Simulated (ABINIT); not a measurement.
### K2PtBr6 (Fm-3m): zone-centre phonons

The structure is cubic, space group Fm-3m (No. 225). Conventional cell: a = 9.987 Å, b = 9.987 Å, c = 9.987 Å, α = 90.00°, β = 90.00°, γ = 90.00°. K has 12 Br at 3.53 Å nearest. Nearest to Pt lie 6 Br at 2.45 Å. Nearest to Br lie 1 Pt at 2.45 Å and 4 K at 3.53 Å. Farther neighbours and most contacts between anions are not listed.

* method: DFT LDA, scalar-relativistic, plane waves, JTH PAW pseudopotentials
* program: ABINIT 10.8.3
* settings of one run: cutoff 18 Ha, 3×3×3 k-mesh, nonlocal form spherical harmonics, fixed occupations, q point (0, 0, 0), field response on, tolvrs 1.00e-10
* notes: The database entry behind the starting cell is an old determination (1931). The program’s warnings: PAW SPHERES ARE OVERLAPPING!
. These are harmonic frequencies at zero temperature: anharmonic shifts and linewidths and thermal expansion are left out. Spin-orbit coupling is left out, which can matter for the heavy elements here.
* space group after relaxation: Fm-3m
* volume per atom: 27.7 Å³
* highest optical zone-centre mode (no LO-TO term): 249.8 cm⁻¹
* lowest optical zone-centre mode: -35.2 cm⁻¹
* highest mode moved by the LO-TO term: 253.3 cm⁻¹
* mean high-frequency dielectric constant: 4.90
* largest Born charge in size (third of the trace): 1.27 e
* imaginary optical modes at the zone centre (no q mesh in this session): yes

At the LDA level the optical modes of K2PtBr6 (Fm-3m) at the zone centre (no LO-TO term) run from 35i to 250 cm⁻¹, so the structure is a saddle point, with 3 modes beyond 10i cm⁻¹ there. Along the directions run, the highest mode that the macroscopic field moves lies at 253 cm⁻¹.

Measured cost of this study's runs, whether or not they are used above (ABINIT, LDA, K2PtBr6, 9 atoms), on shared hosts:

| run | k-mesh | cutoff | hardware | runs | wall time |
| --- | --- | --- | --- | --- | --- |
| single point | 4×4×4 | 18 Ha | 8 MPI ranks of Arm Neoverse V2 | 1 | 30 s |
| relax cell and atoms | 4×4×4 | 24 Ha | 8 MPI ranks of Arm Neoverse V2 | 1 | 11 min |
| single point | 3×3×3 | 18 Ha | 4 MPI ranks of Arm Neoverse V2 | 1 | 82 s |
| non-self-consistent bands | 4×4×4 | 18 Ha | 4 MPI ranks of Arm Neoverse V2 | 1 | 22 s |
| zone-centre linear response | 3×3×3 | 18 Ha | 16 MPI ranks of Arm Neoverse V2 | 1 | 17 min |
| zone-centre analysis | 3×3×3 | 18 Ha | 1 thread of Arm Neoverse V2 | 2 | 0.51 to 0.52 s each |

Each time is that of one step. Some steps read the files of earlier runs, which need not all be listed here.

[Hosts, paths, dates, database ids (printed as entryN), source tags and the programs' standing remarks are cut or masked in the printed files.]
